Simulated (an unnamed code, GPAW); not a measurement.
**The (100) face of rock-salt HfN (8-atom slab): surface electronic structure**

How far below the vacuum do the levels of the (100) face of rock-salt HfN (8-atom slab) lie, and where along the normal do they sit? Spin–orbit coupling is left out of the bands unless a step names it.

Method: DFT, PBE, plane-wave PAW, default files, scalar-relativistic, in the first sound run; inputs show where later runs differ, in the unnamed code and GPAW 26.7.0.

The database entry behind the starting cell differs from later determinations by our own check (about 0.3 % short), so it need not match the best structure at ambient conditions.

**1. Starting point**

Symmetry: Fm-3m, No. 225, cubic system. Conventional cell: a = 4.512 Å, b = 4.512 Å, c = 4.512 Å, α = 90.00°, β = 90.00°, γ = 90.00°. Nearest to Hf lie 6 N at 2.26 Å. Nearest to N lie 6 Hf at 2.26 Å. Farther neighbours and most contacts between anions are not listed.

**2. The crystal that the slab is cut from**

The crystal itself, as given and without relaxation, is the reference for what the surface changes.

input.yaml reads:

```yaml
crystal:
  lattice:
    - [0.0, 2.256, 2.256]
    - [2.256, 0.0, 2.256]
    - [2.256, 2.256, 0.0]
  atoms:
    - { symbol: Hf, position: [0.0, 0.0, 0.0] }
    - { symbol: "N", position: [0.5, 0.5, 0.5] }
kpoints:
  mp_grid: { grid: [10, 10, 10] }
scf:
  occupations: { method: fermi_dirac, width: 0.02 }
  n_extra_bands: 4
hamiltonian:
  xc: pbe
  pseudopotentials: { kind: paw }
output:
  forces: true
  stress: true
```

Run with:

```
$ dft run input.yaml --threads 8 --pin off --max-ram 24576MiB --backend cpu --events-out ev --progress --plain --runs-dir out
```

Numbers of over 12 decimals in the logs are rounded to 6 here.

The program printed:

```text
scf.n_extra_bands = 4 over 16 filled bands (N_el = 31.0): the run solves 20 bands
Engine: dft, aarch64-unknown-linux-gnu
Pseudopotentials: kind: paw
Pseudopotential: Hf, paw, valence charge 26, recommended cutoff 420 eV (normal), Hf.paw
Pseudopotential: N, paw, valence charge 5, recommended cutoff 420 eV (normal), N.paw
Functional definition: PBE
  parameter kappa = 0.804
  parameter beta = 0.066725
  exchange = pbe_x(kappa = kappa, mu = beta*pi^2/3)
  correlation = pbe_c(beta = beta)
Crystal: 2 atoms, lattice volume = 22.964 Å³
Basis set: ecut = 420 eV, 459 PW (Γ), exchange–correlation on 48×48×48 points (8 copies of the dense FFT grid, shifted against one another)
Bands: 20, of which v1, the nominal top of the filled ones, is band 16 counted from 1 (15 counted from 0)
Symmetry: 48 space group operations
Space group: Fm-3m (ITA 225), of the structure as read, at distance tolerance 2.8e-5 Å
k-points: 47 of 1000
Non-local potential: Hf, projectors of the file, l = 0: 3, l = 1: 2, l = 2: 2, l = 3: 3
Non-local potential: N, projectors of the file, l = 0: 2, l = 1: 2, l = 2: 1
PAW form: soft (Blöchl's): semilocal exchange-correlation on the pseudo side does not see the compensation charge
PAW one-centre angular grid: Hf, 590 points (default); XC on 64 Gauss nodes
PAW one-centre angular grid: N, 110 points (default); XC on 64 Gauss nodes
Initial density: superposition of atomic densities (neutral atoms: chi_scale 0, normalization atom), corrected by the library's trained network
Initial wavefunctions: pseudopotential atomic-orbital guess
Functional: x = pbe(κ = 0.804, μ = 0.219515), c = pbe(β = 0.066725)
SCF iter   1: F=—  HF=-16108.672323 eV  |F-HF|=—  |Δ(HF+E_count)|=         —  Δρ=5.02e-3  dr2=7.01e-3  ethr=1.77e-3  ⟨swp⟩=5.5  Hψ=3913  notcnv=0
preconditioner: auto → none  [insulator: Δε(μ)=0.057 eV  Ē_g=19.047 eV  σ=0.020 eV  W_gap=0.59  n_scr=14 (ndim 8)  ℏωp=41.7 eV  f_vac=0.000  D(μ)=0.82/eV (n_scr^D=8)  ε∞_Penn≈5.8]
SCF iter   2: F=—  HF=-16108.670552 eV  |F-HF|=—  |Δ(HF+E_count)|=   1.77e-3  Δρ=1.47e-3  dr2=5.65e-4  ethr=2.26e-5  ⟨swp⟩=2.3  Hψ=1663  notcnv=0  defer=15
SCF iter   3: F=—  HF=-16108.670392 eV  |F-HF|=—  |Δ(HF+E_count)|=   1.59e-4  Δρ=3.39e-4  dr2=1.32e-5  ethr=1.82e-6  ⟨swp⟩=2.0  Hψ=1108  notcnv=0  defer=15
SCF iter   4: F=—  HF=-16108.670381 eV  |F-HF|=—  |Δ(HF+E_count)|=   1.16e-5  Δρ=4.53e-5  dr2=3.41e-7  ethr=4.26e-8  ⟨swp⟩=2.1  Hψ=1673  notcnv=0  defer=15
SCF iter   5: F=—  HF=-16108.670381 eV  |F-HF|=—  |Δ(HF+E_count)|=   5.06e-9  Δρ=1.77e-5  dr2=5.23e-8  ethr=1.10e-9  ⟨swp⟩=2.0  Hψ=1674  notcnv=0  defer=15
SCF iter   6: F=-16108.670381 eV  HF=-16108.670381 eV  |F-HF|=4.48e-9  |Δ(HF+E_count)|=   7.52e-8  Δρ=2.28e-6  dr2=8.02e-10  ethr=1.69e-10  ⟨swp⟩=4.9  Hψ=3691  notcnv=0
SCF 1 converged in 6 iterations: F = -16108.670381 eV  dr2 = 8.02e-10
  greatest PAW one-centre occupation: 0.998 electrons in one spin orbital (limit 2), on the Hf atom at site 0 (counted from 0), in its partial waves of l = 0
SCF converged after 6 iterations
Free energy (F): -16108.670381 eV
Harris-Foulkes:  -16108.670381 eV  (|F-HF|=4.48e-9)
Internal energy: -16108.669253 eV  (E = F + TS)
E sigma→0 (E₀):  -16108.669817 eV
Entropy (-TS):   -0.001128 eV (-0.564 meV/atom)
Fermi energy:    24.032289 eV
--- Per-component energies (eV) ---
  E_band       = 185.551472
  E_kinetic    = 557.661527
  E_local      = -4708.239739  (includes V_loc(G=0)·N_el)
  E_nonlocal   = -1198.347486
  E_hartree    = 2237.795436
  E_xc         = -361.949439
  E_vxc        = -345.256767  (∫ρ·V_xc dr)
  E_paw        = -7054.899070  (= ΣΔE_a)
  E_vpaw       = 1404.141020  (= ΣTr[D̂ρ^β])
  E_aug_tail   = 0.000095  (compensation charges beyond the density's cutoff)
  E_ewald      = -5580.690577
  E_smearing   = -0.001128  (= −TS)
  E_closure    = -0.000000  (closes the sum)
  Σ components = -16108.670381   (vs F -16108.670381, Δ=0.00e0)
--- Forces (eV/Å), atoms counted from 1 ---
  atom   1  Hf    -0.00000000     0.00000000    -0.00000000
  atom   2  N      0.00000000    -0.00000000    -0.00000000
  max |Σ_I F_I| component: 6.25e-30 eV/Å
--- Stress (GPa, compression-positive) ---
        6.587154       0.000000      -0.000000
        0.000000       6.587154      -0.000000
       -0.000000      -0.000000       6.587154
  P = ⅓ Tr σ = 6.5872 GPa (65.872 kbar)
```

Wall time 0.36 s (8 threads of Arm Neoverse V1, shared host); peak memory 0.32 GiB.

This run has no spin polarisation although its electron count is odd.

This step gave:

```
free energy             : -16108.6704 eV
energy at zero smearing : -16108.6698 eV
smearing term TS        : 0.001128 eV
Fermi energy            : 24.03 eV
symmetry operations     : 48
pressure                : 6.587 GPa
```

At this lattice the functional leaves a pressure of 6.6 GPa, which widens the bands against the functional's own equilibrium.

**3. Relaxation**

System of this step: HfN. The cell holds 8 atoms: 4 Hf and 4 N. Cell: a = 3.190 Å, b = 4.512 Å, c = 19.768 Å, α = 90.0°, β = 90.0°, γ = 135.0°. It derives from HfN. How the cell was made: stoichiometric; both faces alike. Regions: L1, 2 atoms (1 Hf and 1 N); L2, 2 atoms (1 Hf and 1 N); L3, 2 atoms (1 Hf and 1 N); rest, 2 atoms (1 Hf and 1 N). Vacuum lies along c.

The cut or typed positions aren't at rest, and spectra shift with geometry, so the relaxation comes first. 4 atoms are held to stand for the bulk.

input.yaml reads:

```yaml
crystal:
  lattice:
    - [3.1904657967, 0.0, 0.0]
    - [-3.1904657967, 3.1904657967, 0.0]
    - [0.0, 0.0, 19.768]
  atoms:
    - { symbol: Hf, position: [1.0, 1.0, 0.671185755] }
    - { symbol: "N", position: [1.0, 0.5, 0.671185755] }
    - { symbol: Hf, position: [1.0, 0.5, 0.557061918] }
    - { symbol: "N", position: [1.0, 1.0, 0.557061918] }
    - { symbol: Hf, position: [1.0, 1.0, 0.442938082] }
    - { symbol: "N", position: [1.0, 0.5, 0.442938082] }
    - { symbol: Hf, position: [1.0, 0.5, 0.328814245] }
    - { symbol: "N", position: [1.0, 1.0, 0.328814245] }
kpoints:
  mp_grid: { grid: [10, 10, 1] }
scf:
  occupations: { method: fermi_dirac, width: 0.02 }
  n_extra_bands: 8
hamiltonian:
  xc: pbe
  pseudopotentials: { kind: paw }
output:
  forces: true
  write_potential: true
  volumetric_format: []
relax:
  f_tol: 0.03
  max_steps: 45
  constraints: [{ sites: [2, 3, 4, 5] }]
```

The program printed:

```text
[...]
Crystal: 8 atoms, lattice volume = 201.220 Å³
Basis set: ecut = 420 eV, 3931 PW (Γ), exchange–correlation on 48×64×270 points (8 copies of the dense FFT grid, shifted against one another)
Bands: 70, of which v1, the nominal top of the filled ones, is band 62 counted from 1 (61 counted from 0)
Symmetry: 16 space group operations
[...]
k-points: 21 of 100
[...]
SCF iter   1: F=—  HF=-64432.660296 eV  |F-HF|=—  |Δ(HF+E_count)|=         —  Δρ=4.65e-3  dr2=3.51e-1  ethr=1.77e-3  ⟨swp⟩=6.3  Hψ=5596  notcnv=0
[...]
SCF iter   6: F=-64432.638500 eV  HF=-64432.638509 eV  |F-HF|=9.21e-6  |Δ(HF+E_count)|=   1.27e-6  Δρ=6.07e-5  dr2=7.29e-6  ethr=1.81e-8  ⟨swp⟩=15.0  Hψ=19280  notcnv=0
SCF 1 converged in 6 iterations: F = -64432.638500 eV  dr2 = 7.29e-6
[...]
relax step   1: F+E_penalty+E_count = -64432.63849993 eV  Δ(F+E_penalty+E_count) = +0.000e0 eV  max|allowed force component| = 1.244e0 eV/Å  Δτ_max = 0.0000 Å  (6 SCF iters, dr2 threshold 2.25e-5 eV, accepted)
[...]
iter 1 solved again at ethr=9.81e-5 eV; its pass at ethr=3.10e-3 eV (dr2=1.22e-1 eV) is discarded
[...]
SCF iter   6: F=-64432.831877 eV  HF=-64432.831879 eV  |F-HF|=1.96e-6  |Δ(HF+E_count)|=   2.22e-5  Δρ=4.61e-5  dr2=5.69e-6  ethr=4.20e-8  ⟨swp⟩=14.0  Hψ=17935  notcnv=0
SCF 2 converged in 6 iterations: F = -64432.831877 eV  dr2 = 5.69e-6
relax step   2: F+E_penalty+E_count = -64432.83187699 eV  Δ(F+E_penalty+E_count) = -1.934e-1 eV  max|allowed force component| = 3.259e-1 eV/Å  Δτ_max = 0.1026 Å  (6 SCF iters, dr2 threshold 9.67e-5 eV, accepted)
SCF iter   1: F=—  HF=-64432.844059 eV  |F-HF|=—  |Δ(HF+E_count)|=         —  Δρ=1.78e-3  dr2=2.60e-2  ethr=4.25e-5  ⟨swp⟩=3.9  Hψ=3251  notcnv=0  defer=48
[...]
SCF iter   5: F=-64432.841018 eV  HF=-64432.841023 eV  |F-HF|=5.13e-6  |Δ(HF+E_count)|=   5.13e-6  Δρ=4.40e-5  dr2=3.50e-6  ethr=5.35e-9  ⟨swp⟩=11.8  Hψ=17788  notcnv=0
SCF 3 converged in 5 iterations: F = -64432.841018 eV  dr2 = 3.50e-6
  Residual-converged pass: ⟨swp⟩=1.1  Hψ=1557  notcnv=0  max |occ|·‖R‖ = 6.9e-9 eV (tolerance 1.0e-8 eV)  dr2=3.50e-6  dr2_onsite=4.70e-6  max |Δocc| = 1.2e-10
relax step   3: F+E_penalty+E_count = -64432.84101823 eV  Δ(F+E_penalty+E_count) = -9.141e-3 eV  max|allowed force component| = 4.687e-2 eV/Å  Δτ_max = 0.0237 Å  (5 SCF iters, dr2 threshold 6.64e-6 eV, accepted)
SCF iter   1: F=—  HF=-64432.841513 eV  |F-HF|=—  |Δ(HF+E_count)|=         —  Δρ=5.28e-4  dr2=2.02e-3  ethr=2.03e-5  ⟨swp⟩=2.1  Hψ=2202  notcnv=0  defer=48
[...]
SCF iter   7: F=-64432.841385 eV  HF=-64432.841385 eV  |F-HF|=2.59e-8  |Δ(HF+E_count)|=   1.07e-9  Δρ=1.97e-6  dr2=4.10e-8  ethr=8.06e-11  ⟨swp⟩=10.7  Hψ=12285  notcnv=0
SCF 4 converged in 7 iterations: F = -64432.841385 eV  dr2 = 4.10e-8
relax step   4: F+E_penalty+E_count = -64432.84138506 eV  Δ(F+E_penalty+E_count) = -3.668e-4 eV  max|allowed force component| = 4.685e-3 eV/Å  Δτ_max = 0.0081 Å  (7 SCF iters, accepted)
NSCF: frozen V_eff on 21 k-points
the band table was solved once a step of the walk had ended and its energy, with any forces and stress, was formed, with the checks that follow a solve (6994 applications of the Hamiltonian). They found nothing against the state; the energy, forces and stress were not computed again (output.eigenvalues in the input reference)
WARN: The output density's exchange-correlation potential varies sharply where the density is thin. Do not read a vacuum level from v_tot or v_xc, or from such a field of the output density. On a cell that repeats whose density bears no net charge and no dipole along the vacuum's axis use v_es (v_loc + v_h of the components); under efield.dipole_correction with no amplitude use v_es + v_field, which holds any externa [...]
SCF converged after 7 iterations
Free energy (F): -64432.841385 eV
[...]
Internal energy: -64432.836199 eV  (E = F + TS)
E sigma→0 (E₀):  -64432.838792 eV
Entropy (-TS):   -0.005186 eV (-0.648 meV/atom)
Fermi energy:    9.746167 eV
[...]
--- Forces (eV/Å), atoms counted from 1 ---
  atom   1  Hf    -0.00000000    -0.00000000     0.00033175
  atom   2  N     -0.00000000     0.00000000    -0.00468520
  atom   3  Hf    -0.00000000    -0.00000000     0.21728327
  atom   4  N     -0.00000000    -0.00000000     0.22815291
  atom   5  Hf    -0.00000000    -0.00000000    -0.21728327
  atom   6  N      0.00000000    -0.00000000    -0.22815291
  atom   7  Hf    -0.00000000    -0.00000000    -0.00033175
  atom   8  N     -0.00000000     0.00000000     0.00468520
  max |Σ_I F_I| component: 3.82e-17 eV/Å
--- Band table (eV; the first three rows and the last of 21) ---
  k-point 0: bands = [... 58 lower, 7.0259, 7.0259, 7.1027, 7.1027, 8.2043, 9.1085, 9.6710, 9.8394, ... 4 higher]
  k-point 1: bands = [... 58 lower, 6.6558, 6.7099, 7.1391, 7.7814, 8.7901, 9.5588, 9.7378, 9.7920, ... 4 higher]
  k-point 2: bands = [... 58 lower, 5.8842, 5.9096, 8.2720, 8.8877, 9.4835, 10.0446, 10.0695, 10.2608, ... 4 higher]
  k-point 20: bands = [... 58 lower, 6.3948, 6.3948, 6.6983, 6.6983, 9.1358, 9.1358, 12.0200, 12.0200, ... 4 higher]
--- Relaxed structure (4 steps of the walk, 4 accepted, 0 SCFs on fresh bases) ---
  F+E_penalty+E_count = -64432.84138506 eV   max|allowed force component| = 4.685e-3 eV/Å
  atoms:
    - { symbol: Hf, position: [1.000000, 1.000000, 0.667342] }
    - { symbol: N, position: [1.000000, 0.500000, 0.676365] }
    - { symbol: Hf, position: [1.000000, 0.500000, 0.557061918] }
    - { symbol: N, position: [1.000000, 1.000000, 0.557061918] }
    - { symbol: Hf, position: [1.000000, 1.000000, 0.442938] }
    - { symbol: N, position: [1.000000, 0.500000, 0.442938] }
    - { symbol: Hf, position: [1.000000, 0.500000, 0.332658] }
    - { symbol: N, position: [1.000000, 1.000000, 0.323635] }
```

The job ended after 9.8 s (8 threads; peak memory 1 GiB).

The steps of the relaxation:

```csv
step,energy less that of the first step (eV),largest force component (eV/Å)
1,0.0000,1.2437
2,-0.1934,0.3259
3,-0.2025,0.0469
4,-0.2029,0.0047
```

The run keeps the 16 symmetry operations that it works with, so distortions that break them were not tested.

The atoms that moved most (Å):

```csv
atom,dx,dy,dz,length
N2,0.000,0.000,0.102,0.102
N8,0.000,0.000,-0.102,0.102
Hf7,0.000,0.000,0.076,0.076
Hf1,0.000,0.000,-0.076,0.076
```

Numbers from this step:

* free energy: -64432.8414 eV
* energy at zero smearing: -64432.8388 eV
* smearing term TS: 0.005186 eV
* Fermi energy: 9.746 eV
* symmetry operations: 16
* work function, upper face: 2.275 eV
* work function, lower face: 2.275 eV

The relaxation ends 25 meV an atom lower, with a largest force component of 0.0047 eV/Å on the free atoms.

**4. Bands by layer**

The main run: bands along the zone's path, each state's share in the top and middle regions, the DOS and the planar potential.

input.yaml reads:

```yaml
crystal:
  lattice:
    - [3.1904657967, 0.0, 0.0]
    - [-3.1904657967, 3.1904657967, 0.0]
    - [0.0, 0.0, 19.768]
  atoms:
    - { symbol: Hf, position: [1.0, 1.0, 0.6673415127] }
    - { symbol: "N", position: [1.0, 0.5, 0.676365421] }
    - { symbol: Hf, position: [1.0, 0.5, 0.557061918] }
    - { symbol: "N", position: [1.0, 1.0, 0.557061918] }
    - { symbol: Hf, position: [1.0, 1.0, 0.442938082] }
    - { symbol: "N", position: [1.0, 0.5, 0.442938082] }
    - { symbol: Hf, position: [1.0, 0.5, 0.3326584873] }
    - { symbol: "N", position: [1.0, 1.0, 0.323634579] }
kpoints:
  mp_grid: { grid: [12, 12, 1] }
scf:
  occupations: { method: fermi_dirac, width: 0.02 }
  n_extra_bands: 8
hamiltonian:
  xc: pbe
  pseudopotentials: { kind: paw }
output:
  forces: true
  write_potential: true
  volumetric_format: []
  dos:
    projected: true
    de: 0.05
    e_range: [-30, 12]
    method: { smearing: { sigma: 0.12, scheme: gaussian } }
  eigenstates:
    kpoints:
      - [0.5, 0.0, 0.0]
      - [0.45833333, 0.0, 0.0]
      - [0.41666667, 0.0, 0.0]
      - [0.375, 0.0, 0.0]
      - [0.33333333, 0.0, 0.0]
      - [0.29166667, 0.0, 0.0]
      # [... 29 more points ...]
      - [0.05555556, 0.05555556, 0.0]
      - [0.02777778, 0.02777778, 0.0]
    e_range: [-8.0, 6.0]
    unfold:
      supercell_matrix: [[1, 0, 0], [0, 1, 0], [0, 0, 1]]
      layers: { axis: 3, edges: [0.128485, 0.408755, 0.58502, 0.58512, 0.878712] }
```

The program printed:

```text
[...]
Crystal: 8 atoms, lattice volume = 201.220 Å³
Basis set: ecut = 420 eV, 3931 PW (Γ), exchange–correlation on 48×64×270 points (8 copies of the dense FFT grid, shifted against one another)
Bands: 70, of which v1, the nominal top of the filled ones, is band 62 counted from 1 (61 counted from 0)
Symmetry: 16 space group operations
[...]
k-points: 28 of 144
[...]
SCF iter   1: F=—  HF=-64432.859313 eV  |F-HF|=—  |Δ(HF+E_count)|=         —  Δρ=4.85e-3  dr2=1.20e-1  ethr=1.77e-3  ⟨swp⟩=6.8  Hψ=7487  notcnv=0  defer=1
[...]
SCF iter  10: F=-64432.846688 eV  HF=-64432.846688 eV  |F-HF|=2.55e-8  |Δ(HF+E_count)|=   3.14e-8  Δρ=2.10e-6  dr2=2.52e-8  ethr=8.06e-11  ⟨swp⟩=17.6  Hψ=18595  notcnv=0
SCF 1 converged in 10 iterations: F = -64432.846688 eV  dr2 = 2.52e-8
[...]
SCF converged after 10 iterations
Free energy (F): -64432.846688 eV
[...]
Internal energy: -64432.840217 eV  (E = F + TS)
E sigma→0 (E₀):  -64432.843453 eV
Entropy (-TS):   -0.006470 eV (-0.809 meV/atom)
Fermi energy:    9.740859 eV
[...]
--- Forces (eV/Å), atoms counted from 1 ---
  atom   1  Hf     0.00000000    -0.00000000    -0.05185961
  atom   2  N      0.00000000    -0.00000000    -0.02156615
  atom   3  Hf    -0.00000000    -0.00000000     0.05034812
  atom   4  N     -0.00000000     0.00000000     0.38812959
  atom   5  Hf    -0.00000000    -0.00000000    -0.05034812
  atom   6  N     -0.00000000     0.00000000    -0.38812959
  atom   7  Hf     0.00000000    -0.00000000     0.05185961
  atom   8  N      0.00000000    -0.00000000     0.02156615
  max |Σ_I F_I| component: 5.20e-17 eV/Å
--- Band table (eV; the first three rows and the last of 28) ---
  k-point 0: bands = [... 58 lower, 6.9845, 6.9845, 7.0616, 7.0616, 8.1676, 9.0930, 9.6530, 9.8264, ... 4 higher]
  k-point 1: bands = [... 58 lower, 6.7182, 6.7780, 6.9996, 7.5972, 8.6111, 9.4238, 9.7364, 9.7422, ... 4 higher]
  k-point 2: bands = [... 58 lower, 6.1111, 6.1445, 7.8474, 8.4642, 9.3047, 9.7940, 9.9091, 10.1201, ... 4 higher]
  k-point 27: bands = [... 58 lower, 6.3643, 6.3643, 6.6765, 6.6765, 9.1167, 9.1167, 11.9995, 11.9995, ... 4 higher]
```

It took 8 s on 8 threads; peak memory 1.1 GiB.

Numbers from this step:

```
free energy                                    : -64432.8467 eV
energy at zero smearing                        : -64432.8435 eV
smearing term TS                               : 0.006470 eV
Fermi energy                                   : 9.741 eV
zero of energy                                 : Fermi level
share of occupied states in no projected shell : 0.0026 of the occupied states in the window
DOS at the Fermi level                         : 3.588 states/eV/cell
work function, upper face                      : 2.308 eV
work function, lower face                      : 2.308 eV
```

A(k,E), total over k along the path and E. Zero: Fermi level.

Values in eV⁻¹, 12 rows by 16 columns, each cell a mean:
```
0.27 0.98 3.01 1.74 1.27 2.41 2.10 1.60 1.41 0.57 0.94 3.16 1.81 1.27 2.41 2.10
0.25 1.06 2.52 2.49 2.22 3.10 1.27 1.23 1.23 1.12 1.68 2.21 2.56 2.22 3.10 1.27
1.50 1.39 1.03 2.76 2.95 1.96 0.25 0.47 1.22 1.37 0.82 1.04 2.74 2.95 1.96 0.25
0.86 0.61 0.89 1.55 1.30 0.93 0.11 0.13 0.59 0.94 1.21 1.13 1.51 1.30 0.93 0.11
0.57 0.58 0.67 1.25 1.35 0.50 0.09 0.09 0.61 0.66 0.56 0.30 1.22 1.35 0.50 0.09
1.52 0.97 0.28 1.80 3.32 0.25 0.11 0.11 0.36 0.81 0.20 0.21 1.74 3.32 0.25 0.11
2.95 1.06 0.91 3.20 3.64 0.78 0.18 0.18 0.43 0.76 0.36 0.51 3.03 3.64 0.78 0.18
3.86 3.42 3.26 4.57 4.62 3.03 0.66 0.69 2.62 3.35 2.39 3.05 4.55 4.62 3.03 0.66
3.53 3.26 3.56 2.81 1.82 4.12 3.55 3.45 3.01 3.34 3.25 3.51 2.86 1.82 4.12 3.55
3.70 3.39 3.20 1.31 1.20 3.02 3.64 3.62 3.81 3.51 3.75 3.34 1.42 1.20 3.02 3.64
0.81 1.93 1.83 1.51 1.30 1.89 2.02 1.94 2.05 1.87 2.22 1.98 1.55 1.30 1.89 2.02
0.19 1.32 1.48 0.26 0.21 1.31 1.76 1.90 1.77 1.53 1.95 1.70 0.28 0.21 1.31 1.76
```
Columns: k along the path (Å⁻¹) from 0 to 5.56 (not evenly spaced); rows upwards: E (eV) from -7.7 to 1.64.

[end of part 1 of 3]

[Logs are printed without paths, hosts, clocks, repeated set-up lines and the standing remarks that a program may print on its own settings, such as how far it seeks lower states.]

[Hosts, paths, dates, database ids (printed as entryN), source tags and the programs' standing remarks are cut or masked in the printed files.]

[Maps of the electrostatic potential energy from the unnamed code leave out the sawtooth potential of an applied field or a dipole correction, so their vacuum need not be flat; work functions include it.]
